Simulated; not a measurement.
**The substitutional impurity Si_Al in AlN (P6_3mc) at charge −1**

Aim: the structure, spin and electronic states of Si_Al in AlN (P6_3mc) with charge −1. The model is a cell of 72 host atoms with 1 Al taken out and 1 Si put in.

Main program and level: unnamed code; plane-wave PAW DFT, r2SCAN; relaxation and single points of a defect supercell at fixed charge in a uniform background.

### 1. The starting structure

The cell holds 72 atoms: 35 Al, 36 N and 1 Si. Cell: a = 9.320 Å, b = 9.320 Å, c = 9.956 Å, α = 90.0°, β = 90.0°, γ = 120.0°. It derives from AlN (space group P6_3mc). Nearest the centre at fractional (0.444, 0.556, 0.500): Si34 at 0.00 Å, N11 at 1.89 Å, N43 at 1.89 Å, N35 at 1.89 Å, N40 at 1.90 Å, Al9 at 3.07 Å, Al13 at 3.07 Å, Al41 at 3.07 Å. The cell carries charge −1.

Coordinates:

```xyz
72
Lattice="9.3196 0.0000 0.0000 -4.6598 8.0710 0.0000 0.0000 0.0000 9.9565" Properties=species:S:1:pos:R:3 pbc="T T T"
Al    1.5533    0.8968    2.4852
Al    0.0000    1.7936    4.9743
N     1.5533    0.8968    4.3848
N     0.0000    1.7936    1.8957
Al    1.5533    0.8968    7.4634
Al    0.0000    1.7936    9.9525
N     1.5533    0.8968    9.3631
N     0.0000    1.7936    6.8739
Al    0.0000    3.5871    2.4852
Al   -1.5533    4.4839    4.9743
N     0.0000    3.5871    4.3848
N    -1.5533    4.4839    1.8957
Al    0.0000    3.5871    7.4634
Al   -1.5533    4.4839    9.9525
N     0.0000    3.5871    9.3631
N    -1.5533    4.4839    6.8739
Al   -1.5533    6.2774    2.4852
Al   -3.1065    7.1742    4.9743
N    -1.5533    6.2774    4.3848
N    -3.1065    7.1742    1.8957
Al   -1.5533    6.2774    7.4634
Al   -3.1065    7.1742    9.9525
N    -1.5533    6.2774    9.3631
N    -3.1065    7.1742    6.8739
Al    4.6598    0.8968    2.4852
Al    3.1065    1.7936    4.9743
N     4.6598    0.8968    4.3848
N     3.1065    1.7936    1.8957
Al    4.6598    0.8968    7.4634
Al    3.1065    1.7936    9.9525
N     4.6598    0.8968    9.3631
N     3.1065    1.7936    6.8739
Al    3.1065    3.5871    2.4852
Si    1.5533    4.4839    4.9743
N     3.1065    3.5871    4.3848
N     1.5533    4.4839    1.8957
Al    3.1065    3.5871    7.4634
Al    1.5533    4.4839    9.9525
N     3.1065    3.5871    9.3631
N     1.5533    4.4839    6.8739
Al    1.5533    6.2774    2.4852
Al    0.0000    7.1742    4.9743
N     1.5533    6.2774    4.3848
N     0.0000    7.1742    1.8957
Al    1.5533    6.2774    7.4634
Al    0.0000    7.1742    9.9525
N     1.5533    6.2774    9.3631
N     0.0000    7.1742    6.8739
Al    7.7663    0.8968    2.4852
Al    6.2130    1.7936    4.9743
N     7.7663    0.8968    4.3848
N     6.2130    1.7936    1.8957
Al    7.7663    0.8968    7.4634
Al    6.2130    1.7936    9.9525
N     7.7663    0.8968    9.3631
N     6.2130    1.7936    6.8739
Al    6.2130    3.5871    2.4852
Al    4.6598    4.4839    4.9743
N     6.2130    3.5871    4.3848
N     4.6598    4.4839    1.8957
Al    6.2130    3.5871    7.4634
Al    4.6598    4.4839    9.9525
N     6.2130    3.5871    9.3631
N     4.6598    4.4839    6.8739
Al    4.6598    6.2774    2.4852
Al    3.1065    7.1742    4.9743
N     4.6598    6.2774    4.3848
N     3.1065    7.1742    1.8957
Al    4.6598    6.2774    7.4634
Al    3.1065    7.1742    9.9525
N     4.6598    6.2774    9.3631
N     3.1065    7.1742    6.8739
```

Screening for the image-charge correction: ε∞ = (4.49, 4.49, 4.72), ε0 = (8.15, 8.15, 9.65), computed on the host (DFPT, PBEsol, on the r2SCAN cell), and a cell off the functional's own equilibrium shifts the ionic part.

The cell's shortest repeat is 9.3 Å.

### 2. Relaxing the atoms, r2SCAN

Random displacements of about 0.05 Å break the site symmetry at the start, so that the relaxation can reach a distorted minimum if there is one. Forces are taken at one point at (¼, ¼, ¼). The cell holds 1 electron more than the neutral one, with a uniform background that keeps it neutral on the whole.

Input file qm1.relax/input.yaml:

```yaml
crystal:
  lattice:
    - [9.31956554, 9.0e-08, 0.0]
    - [-4.65978284, 8.07098046, 0.0]
    - [0.0, 0.0, 9.95647772]
  atoms:
    - { symbol: Al, position: [0.22222222, 0.11111111, 0.24960167] }
    - { symbol: Al, position: [0.11111111, 0.22222222, 0.49960167] }
    - { symbol: "N", position: [0.22222222, 0.11111111, 0.44039833] }
    - { symbol: "N", position: [0.11111111, 0.22222222, 0.19039833] }
    - { symbol: Al, position: [0.22222222, 0.11111111, 0.74960167] }
    - { symbol: Al, position: [0.11111111, 0.22222222, 0.99960167] }
    - { symbol: "N", position: [0.22222222, 0.11111111, 0.94039833] }
    - { symbol: "N", position: [0.11111111, 0.22222222, 0.69039833] }
    - { symbol: Al, position: [0.22222222, 0.44444444, 0.24960167] }
    - { symbol: Al, position: [0.11111111, 0.55555556, 0.49960167] }
    - { symbol: "N", position: [0.22222222, 0.44444444, 0.44039833] }
    - { symbol: "N", position: [0.11111111, 0.55555556, 0.19039833] }
    - { symbol: Al, position: [0.22222222, 0.44444444, 0.74960167] }
    - { symbol: Al, position: [0.11111111, 0.55555556, 0.99960167] }
    - { symbol: "N", position: [0.22222222, 0.44444444, 0.94039833] }
    - { symbol: "N", position: [0.11111111, 0.55555556, 0.69039833] }
    - { symbol: Al, position: [0.22222222, 0.77777778, 0.24960167] }
    - { symbol: Al, position: [0.11111111, 0.88888889, 0.49960167] }
    - { symbol: "N", position: [0.22222222, 0.77777778, 0.44039833] }
    - { symbol: "N", position: [0.11111111, 0.88888889, 0.19039833] }
    - { symbol: Al, position: [0.22222222, 0.77777778, 0.74960167] }
    - { symbol: Al, position: [0.11111111, 0.88888889, 0.99960167] }
    - { symbol: "N", position: [0.22222222, 0.77777778, 0.94039833] }
    - { symbol: "N", position: [0.11111111, 0.88888889, 0.69039833] }
    - { symbol: Al, position: [0.55555556, 0.11111111, 0.24960167] }
    - { symbol: Al, position: [0.44444444, 0.22222222, 0.49960167] }
    - { symbol: "N", position: [0.55555556, 0.11111111, 0.44039833] }
    - { symbol: "N", position: [0.44444444, 0.22222222, 0.19039833] }
    - { symbol: Al, position: [0.55555556, 0.11111111, 0.74960167] }
    - { symbol: Al, position: [0.44444444, 0.22222222, 0.99960167] }
    - { symbol: "N", position: [0.55555556, 0.11111111, 0.94039833] }
    - { symbol: "N", position: [0.44444444, 0.22222222, 0.69039833] }
    - { symbol: Al, position: [0.55555556, 0.44444444, 0.24960167] }
    - { symbol: Si, position: [0.44444444, 0.55555556, 0.49960167] }
    - { symbol: "N", position: [0.55555556, 0.44444444, 0.44039833] }
    - { symbol: "N", position: [0.44444444, 0.55555556, 0.19039833] }
    - { symbol: Al, position: [0.55555556, 0.44444444, 0.74960167] }
    - { symbol: Al, position: [0.44444444, 0.55555556, 0.99960167] }
    - { symbol: "N", position: [0.55555556, 0.44444444, 0.94039833] }
    - { symbol: "N", position: [0.44444444, 0.55555556, 0.69039833] }
    - { symbol: Al, position: [0.55555556, 0.77777778, 0.24960167] }
    - { symbol: Al, position: [0.44444444, 0.88888889, 0.49960167] }
    - { symbol: "N", position: [0.55555556, 0.77777778, 0.44039833] }
    - { symbol: "N", position: [0.44444444, 0.88888889, 0.19039833] }
    - { symbol: Al, position: [0.55555556, 0.77777778, 0.74960167] }
    - { symbol: Al, position: [0.44444444, 0.88888889, 0.99960167] }
    - { symbol: "N", position: [0.55555556, 0.77777778, 0.94039833] }
    - { symbol: "N", position: [0.44444444, 0.88888889, 0.69039833] }
    - { symbol: Al, position: [0.88888889, 0.11111111, 0.24960167] }
    - { symbol: Al, position: [0.77777778, 0.22222222, 0.49960167] }
    - { symbol: "N", position: [0.88888889, 0.11111111, 0.44039833] }
    - { symbol: "N", position: [0.77777778, 0.22222222, 0.19039833] }
    - { symbol: Al, position: [0.88888889, 0.11111111, 0.74960167] }
    - { symbol: Al, position: [0.77777778, 0.22222222, 0.99960167] }
    - { symbol: "N", position: [0.88888889, 0.11111111, 0.94039833] }
    - { symbol: "N", position: [0.77777778, 0.22222222, 0.69039833] }
    - { symbol: Al, position: [0.88888889, 0.44444444, 0.24960167] }
    - { symbol: Al, position: [0.77777778, 0.55555556, 0.49960167] }
    - { symbol: "N", position: [0.88888889, 0.44444444, 0.44039833] }
    - { symbol: "N", position: [0.77777778, 0.55555556, 0.19039833] }
    - { symbol: Al, position: [0.88888889, 0.44444444, 0.74960167] }
    - { symbol: Al, position: [0.77777778, 0.55555556, 0.99960167] }
    - { symbol: "N", position: [0.88888889, 0.44444444, 0.94039833] }
    - { symbol: "N", position: [0.77777778, 0.55555556, 0.69039833] }
    - { symbol: Al, position: [0.88888889, 0.77777778, 0.24960167] }
    - { symbol: Al, position: [0.77777778, 0.88888889, 0.49960167] }
    - { symbol: "N", position: [0.88888889, 0.77777778, 0.44039833] }
    - { symbol: "N", position: [0.77777778, 0.88888889, 0.19039833] }
    - { symbol: Al, position: [0.88888889, 0.77777778, 0.74960167] }
    - { symbol: Al, position: [0.77777778, 0.88888889, 0.99960167] }
    - { symbol: "N", position: [0.88888889, 0.77777778, 0.94039833] }
    - { symbol: "N", position: [0.77777778, 0.88888889, 0.69039833] }
  host:
    repeats: [3, 3, 2]
    atoms:
      - { symbol: Al, position: [0.66666667, 0.33333333, 0.49920333] }
      - { symbol: Al, position: [0.33333333, 0.66666667, 0.99920333] }
      - { symbol: "N", position: [0.66666667, 0.33333333, 0.88079667] }
      - { symbol: "N", position: [0.33333333, 0.66666667, 0.38079667] }
total_charge: -1
basis:
  ecutwfc: 500
  xc_grid: 2
hamiltonian:
  xc: r2scan
  pseudopotentials: { kind: paw, paw: { folder: soft_1 } }
kpoints:
  mp_grid: { grid: [1, 1, 1], shift: [0.25, 0.25, 0.25] }
scf:
  occupations: { method: fixed }
  max_iter: 60
output:
  forces: true
  charged_corrections:
    epsilon: [4.49, 4.49, 4.72]
    static_epsilon: [8.15, 8.15, 9.65]
    defect_position: [0.444444, 0.555556, 0.499602]
relax:
  f_tol: 0.02
  max_steps: 80
  random_displacement: { amplitude: 0.05, seed: 8629 }
checkpoint:
  write: "../qm1.relax.run"
  compress: false
  write_wavefunctions: true
  write_every: 100000
```

The run is started by

```sh
$ dft run input.yaml --threads 4 --pin off --max-ram 7536MiB --backend cpu --events-out ev --progress --plain --runs-dir out
```

Numbers of over 12 decimals in the logs are rounded to 6 here.

The program printed:

```text
[... repeated set-up lines and file paths are left out, and long positions are rounded to six places ...]
Engine: dft, aarch64-unknown-linux-gnu
Pseudopotentials: kind: paw
Pseudopotential: Al, paw, valence charge 3, recommended cutoff 500 eV (meta_gga), soft_1/Al.paw
Pseudopotential: N, paw, valence charge 5, recommended cutoff 500 eV (meta_gga), soft_1/N.paw
Pseudopotential: Si, paw, valence charge 4, recommended cutoff 500 eV (meta_gga), soft_1/Si.paw
Functional definition: r2SCAN
  parameter k0 = 0.174
  parameter k1 = 0.065
  parameter a1 = 4.9479
  exchange = r2scan_x(k0 = k0, k1 = k1, a1 = a1)
  correlation = r2scan_c
Crystal: 72 atoms, lattice volume = 748.907 Å³
Basis set: ecut = 500 eV, 18913 PW (Γ), exchange–correlation on 144×144×150 points (8 copies of the dense FFT grid, shifted against one another)
Bands: 217, of which v1, the nominal top of the filled ones, is band 145 counted from 1 (144 counted from 0)
Symmetry: 1 space group operations
k-points: 1
Non-local potential: Al, projectors of the file, l = 0: 2, l = 1: 2, l = 2: 1
Non-local potential: N, projectors of the file, l = 0: 2, l = 1: 2, l = 2: 1
Non-local potential: Si, projectors of the file, l = 0: 2, l = 1: 2, l = 2: 1
PAW form: soft (Blöchl's): semilocal exchange-correlation on the pseudo side does not see the compensation charge
PAW frozen core: Al, regenerated for the run's functional (the file was generated under x = pbe(κ = 0.804, μ = 0.219515), c = pbe(β = 0.066725))
PAW frozen core: N, regenerated for the run's functional (the file was generated under x = pbe(κ = 0.804, μ = 0.219515), c = pbe(β = 0.066725))
PAW frozen core: Si, regenerated for the run's functional (the file was generated under x = pbe(κ = 0.804, μ = 0.219515), c = pbe(β = 0.066725))
PAW one-centre angular grid: Al, 302 points (default); XC on 160 Gauss nodes
PAW one-centre angular grid: N, 302 points (default); XC on 160 Gauss nodes
PAW one-centre angular grid: Si, 302 points (default); XC on 160 Gauss nodes
Initial density: superposition of atomic densities (chi_scale 0.1, normalization cell, long waves kept (reshape's long-wave potential 0.03 eV rms))
Initial wavefunctions: pseudopotential atomic-orbital guess
Functional: x = r2scan, c = r2scan; τ floored in thin density (d = 2e-4 eV/Å³)
SCF iter   1: F=—  HF=-33540.857133 eV  |F-HF|=—  |Δ(HF+E_count)|=         —  Δρ=1.31e-1  dr2=1.61e2  dr2_τ=1.91e1  ethr=3.10e-3  ⟨swp⟩=4.0  Hψ=685  notcnv=0  defer=68
preconditioner: auto → Resta (q_TF=auto, 2.329 Å⁻¹)  ε∞=3.3  [insulator: Δε(μ)=0.660 eV  Ē_g=15.204 eV  n_scr=156 (ndim 8)  ℏωp=23.1 eV  f_vac=0.000  ε∞_Penn≈3.3]
SCF iter   2: F=—  HF=-33502.213636 eV  |F-HF|=—  |Δ(HF+E_count)|=    3.86e1  Δρ=4.67e-2  dr2=1.07e1  dr2_τ=3.69e0  ethr=3.10e-3  ⟨swp⟩=4.0  Hψ=489  notcnv=0  defer=67
SCF iter   3: F=—  HF=-33505.823014 eV  |F-HF|=—  |Δ(HF+E_count)|=    3.61e0  Δρ=2.44e-2  dr2=2.86e0  dr2_τ=1.52e-1  ethr=3.10e-3  ⟨swp⟩=3.0  Hψ=339  notcnv=0  defer=67
SCF iter   4: F=—  HF=-33506.326844 eV  |F-HF|=—  |Δ(HF+E_count)|=   5.04e-1  Δρ=9.37e-3  dr2=1.71e0  dr2_τ=4.68e-2  ethr=9.87e-4  ⟨swp⟩=4.0  Hψ=303  notcnv=0  defer=70
SCF iter   5: F=—  HF=-33506.159950 eV  |F-HF|=—  |Δ(HF+E_count)|=   1.67e-1  Δρ=2.57e-3  dr2=8.17e-2  dr2_τ=3.63e-3  ethr=5.91e-4  ⟨swp⟩=3.0  Hψ=229  notcnv=0  defer=70
SCF iter   6: F=—  HF=-33506.157878 eV  |F-HF|=—  |Δ(HF+E_count)|=   2.07e-3  Δρ=1.21e-3  dr2=2.03e-2  dr2_τ=6.28e-4  ethr=2.82e-5  ⟨swp⟩=4.0  Hψ=264  notcnv=0  defer=70
SCF iter   7: F=—  HF=-33506.157174 eV  |F-HF|=—  |Δ(HF+E_count)|=   7.04e-4  Δρ=4.84e-4  dr2=1.80e-3  dr2_τ=1.10e-4  ethr=6.99e-6  ⟨swp⟩=3.0  Hψ=155  notcnv=0  defer=70
SCF iter   8: F=—  HF=-33506.157122 eV  |F-HF|=—  |Δ(HF+E_count)|=   5.25e-5  Δρ=1.84e-4  dr2=4.21e-4  dr2_τ=2.29e-5  ethr=6.19e-7  ⟨swp⟩=2.0  Hψ=328  notcnv=0  defer=70
SCF iter   9: F=—  HF=-33506.157140 eV  |F-HF|=—  |Δ(HF+E_count)|=   1.78e-5  Δρ=4.78e-5  dr2=2.30e-5  dr2_τ=1.37e-6  ethr=1.45e-7  ⟨swp⟩=2.0  Hψ=259  notcnv=0  defer=70
SCF iter  10: F=—  HF=-33506.157142 eV  |F-HF|=—  |Δ(HF+E_count)|=   2.08e-6  Δρ=2.82e-5  dr2=1.15e-5  dr2_τ=3.46e-7  ethr=3.45e-9  ⟨swp⟩=4.0  Hψ=512  notcnv=0
SCF iter  11: F=-33506.157141 eV  HF=-33506.157142 eV  |F-HF|=6.79e-7  |Δ(HF+E_count)|=   1.09e-7  Δρ=9.58e-6  dr2=1.57e-6  dr2_τ=3.29e-8  ethr=3.45e-9  ⟨swp⟩=4.0  Hψ=512  notcnv=0
SCF 1 converged in 11 iterations: F = -33506.157141 eV  dr2 = 1.57e-6
  greatest PAW one-centre occupation: 0.805 electrons in one spin orbital (limit 2), on the N atom at site 42 (counted from 0), in its partial waves of l = 0
relax step   1: F+E_penalty+E_count = -33506.15714104 eV  Δ(F+E_penalty+E_count) = +0.000e0 eV  max|allowed force component| = 1.680e0 eV/Å  Δτ_max = 0.0000 Å  (11 SCF iters, dr2 threshold 1.00e-5 eV, accepted)
[...]
relax step   2: F+E_penalty+E_count = -33507.54402580 eV  Δ(F+E_penalty+E_count) = -1.387e0 eV  max|allowed force component| = 9.776e-1 eV/Å  Δτ_max = 0.0602 Å  (6 SCF iters, dr2 threshold 1.00e-4 eV, accepted)
relax step   3: F+E_penalty+E_count = -33508.49046990 eV  Δ(F+E_penalty+E_count) = -9.464e-1 eV  max|allowed force component| = 1.576e0 eV/Å  Δτ_max = 0.2000 Å  (6 SCF iters, dr2 threshold 5.97e-5 eV, accepted)
[...]
relax step  10: F+E_penalty+E_count = -33509.86534911 eV  Δ(F+E_penalty+E_count) = -2.706e-2 eV  max|allowed force component| = 2.025e-1 eV/Å  Δτ_max = 0.0781 Å  (5 SCF iters, dr2 threshold 2.25e-5 eV, accepted)
relax step  11: F+E_penalty+E_count = -33509.56031351 eV  Δ(F+E_penalty+E_count) = +3.050e-1 eV  max|allowed force component| = 1.537e0 eV/Å  Δτ_max = 0.0744 Å  (6 SCF iters, dr2 threshold 2.77e-5 eV, rejected (line search))
relax step  12: F+E_penalty+E_count = -33509.87547203 eV  Δ(F+E_penalty+E_count) = -1.012e-2 eV  max|allowed force component| = 6.568e-2 eV/Å  Δτ_max = 0.0372 Å  (7 SCF iters, accepted)
relax step  13: F+E_penalty+E_count = -33509.87625415 eV  Δ(F+E_penalty+E_count) = -7.821e-4 eV  max|allowed force component| = 3.819e-2 eV/Å  Δτ_max = 0.0076 Å  (5 SCF iters, dr2 threshold 4.54e-7 eV, accepted)
[...]
relax step  14: F+E_penalty+E_count = -33509.87646363 eV  Δ(F+E_penalty+E_count) = -2.095e-4 eV  max|allowed force component| = 1.139e-2 eV/Å  Δτ_max = 0.0024 Å  (5 SCF iters, accepted)
NSCF: frozen V_eff on 1 k-points
the band table was solved once a step of the walk had ended and its energy, with any forces and stress, was formed, with the checks that follow a solve (1194 applications of the Hamiltonian). They found nothing against the state; [...]
iter 1 solved again at ethr=7.40e-12 eV; its pass at ethr=3.10e-3 eV (dr2=2.15e-8 eV) is discarded
SCF iter   1: F=—  HF=-33509.876464 eV  |F-HF|=—  |Δ(HF+E_count)|=         —  Δρ=1.67e-6  dr2=2.15e-8  dr2_τ=2.48e-9  ethr=7.40e-12  ⟨swp⟩=1.0  Hψ=604  notcnv=0
SCF iter   2: F=-33509.876464 eV  HF=-33509.876464 eV  |F-HF|=1.72e-9  |Δ(HF+E_count)|=  5.09e-11  Δρ=8.63e-7  dr2=5.52e-9  dr2_τ=3.60e-10  ethr=7.40e-12  ⟨swp⟩=3.0  Hψ=476  notcnv=0
SCF 15 converged in 2 iterations: F = -33509.876464 eV  dr2 = 5.52e-9
NSCF: frozen V_eff on 1 k-points
the band table was solved once a step of the walk had ended and its energy, with any forces and stress, was formed, with the checks that follow a solve (786 applications of the Hamiltonian). They found nothing against the state; [...]
SCF converged after 2 iterations
Free energy (F): -33509.876464 eV
Harris-Foulkes:  -33509.876464 eV  (|F-HF|=1.72e-9)
Internal energy: -33509.876464 eV  (E = F + TS)
E sigma→0 (E₀):  -33509.876464 eV
Fermi energy:    10.266807 eV
--- Per-component energies (eV) ---
  E_band       = 423.014582
  E_kinetic    = 5716.450149
  E_local      = -7589.626601  (includes V_loc(G=0)·N_el)
  E_nonlocal   = 1585.187985
  E_hartree    = 2823.834223
  E_xc         = -3495.371533
  E_vxc        = -4279.740030  (∫ρ·V_xc dr)
  E_paw        = -21823.781101  (= ΣΔE_a)
  E_vpaw       = -885.222204  (= ΣTr[D̂ρ^β])
  E_aug_tail   = 0.000434  (compensation charges beyond the density's cutoff)
  E_vtau       = 228.296436  (kinetic-family band-sum trace: ∫τ·v_τ [+ j·A + Jᵃ·Aᵃ] dr)
  E_ewald      = -10723.325470
  E_core_change = -3.244549  (= ΣΔE_core)
  E_smearing   = -0.000000  (= −TS)
  E_closure    = -0.000000  (closes the sum)
  E_deformation_potential = -17.244531  (in the stress; not in F)
  Σ components = -33509.876464   (vs F -33509.876464, Δ=0.00e0)
--- Forces (eV/Å), atoms counted from 1 ---
  atom   1  Al     0.00177477     0.00021810    -0.00323079
  atom   2  Al     0.00142648     0.00124376     0.00085749
  [... 6 atoms left out ...]
  atom   9  Al    -0.00464533     0.00062327    -0.00242363
  [... 1 atom left out ...]
  atom  11  N     -0.00302112    -0.00237079     0.00050924
  [... 1 atom left out ...]
  atom  13  Al     0.00101582    -0.00127137     0.00169132
  [... 20 atoms left out ...]
  atom  34  Si    -0.00232156     0.00192055     0.00917300
  atom  35  N     -0.00068111    -0.00123860     0.00570643
  [... 1 atom left out ...]
  atom  37  Al    -0.00031782    -0.00097308    -0.00017209
  [... 2 atoms left out ...]
  atom  40  N      0.00217873     0.00251602    -0.00439146
  atom  41  Al    -0.00152241     0.00063249    -0.00240925
  [... 1 atom left out ...]
  atom  43  N      0.00117323    -0.00291886     0.00141529
  [... 1 atom left out ...]
  atom  45  Al     0.00095771    -0.00498948    -0.00145417
  [... 27 atoms left out ...]
  max |Σ_I F_I| component: 3.06e-2 eV/Å
--- Charged-cell corrections in eV (Makov–Payne, q = -1.000 e, ε = [8.150, 8.150, 9.650]) ---
  F (periodic)     = -33509.876464  (uncorrected; the corrections below are reported, never added to it)
  E_corr1          = +0.262777  (monopole, q²α_M/2ε̄L, of the cell on which ε is isotropic)
  F Makov-Payne    = -33509.613686  (F + E_corr1; no measured alignment; for a localised charge, not one spread in a band: unchecked)
  no potential alignment in this run, which stands beside a crystal: run the host's input off dft write-host-input, and read the two finished runs by dft place-levels (neither reads a slab, a wire or a sheet, whose cell leaves a vacuum)
--- Band table (eV) ---
  k-point 0: bands = ["-8.8882", "-8.5876", "-8.4778", "-8.3647", [... 209 left out ...] "17.7987", "17.8320", "17.9127", "18.1537"]
--- Relaxed structure (14 steps of the walk, 12 accepted, 0 SCFs on fresh bases) ---
  F+E_penalty+E_count = -33509.87646363 eV   max|allowed force component| = 1.139e-2 eV/Å
  atoms:
    - { symbol: Al, position: [0.221223, 0.108885, 0.246624] }
    - { symbol: Al, position: [0.131127, 0.228329, 0.505517] }
    [... 6 atoms left out ...]
    - { symbol: Al, position: [0.224682, 0.448454, 0.246008] }
    [... 1 atom left out ...]
    - { symbol: N, position: [0.226066, 0.456760, 0.433787] }
    [... 1 atom left out ...]
    - { symbol: Al, position: [0.219064, 0.440757, 0.752118] }
    [... 20 atoms left out ...]
    - { symbol: Si, position: [0.404832, 0.476256, 0.519231] }
    - { symbol: N, position: [0.563841, 0.455975, 0.433289] }
    [... 1 atom left out ...]
    - { symbol: Al, position: [0.554647, 0.440593, 0.751983] }
    [... 2 atoms left out ...]
    - { symbol: N, position: [0.444472, 0.555377, 0.689961] }
    - { symbol: Al, position: [0.555873, 0.778295, 0.256871] }
    [... 1 atom left out ...]
    - { symbol: N, position: [0.559847, 0.786602, 0.441825] }
    [... 1 atom left out ...]
    - { symbol: Al, position: [0.556257, 0.779145, 0.744840] }
    [... 27 atoms left out ...]
```

Wall time 3 min (4 threads of Arm Neoverse V1, shared host); peak memory 1.6 GiB.

(Part 1 of 2 ends here.)

[Logs are printed without paths, hosts, clocks, repeated set-up lines and the standing remarks that a program may print on its own settings, such as how far it seeks lower states.]

[Hosts, paths, dates, database ids (printed as entryN), source tags and the programs' standing remarks are cut or masked in the printed files.]

[A defect's name tells the site on which it was built; relaxed atoms can leave that site.]

[For some hosts the program warned that the k-mesh of the response run may be too coarse for force constants and the static dielectric constant; such warnings are not shown here.]
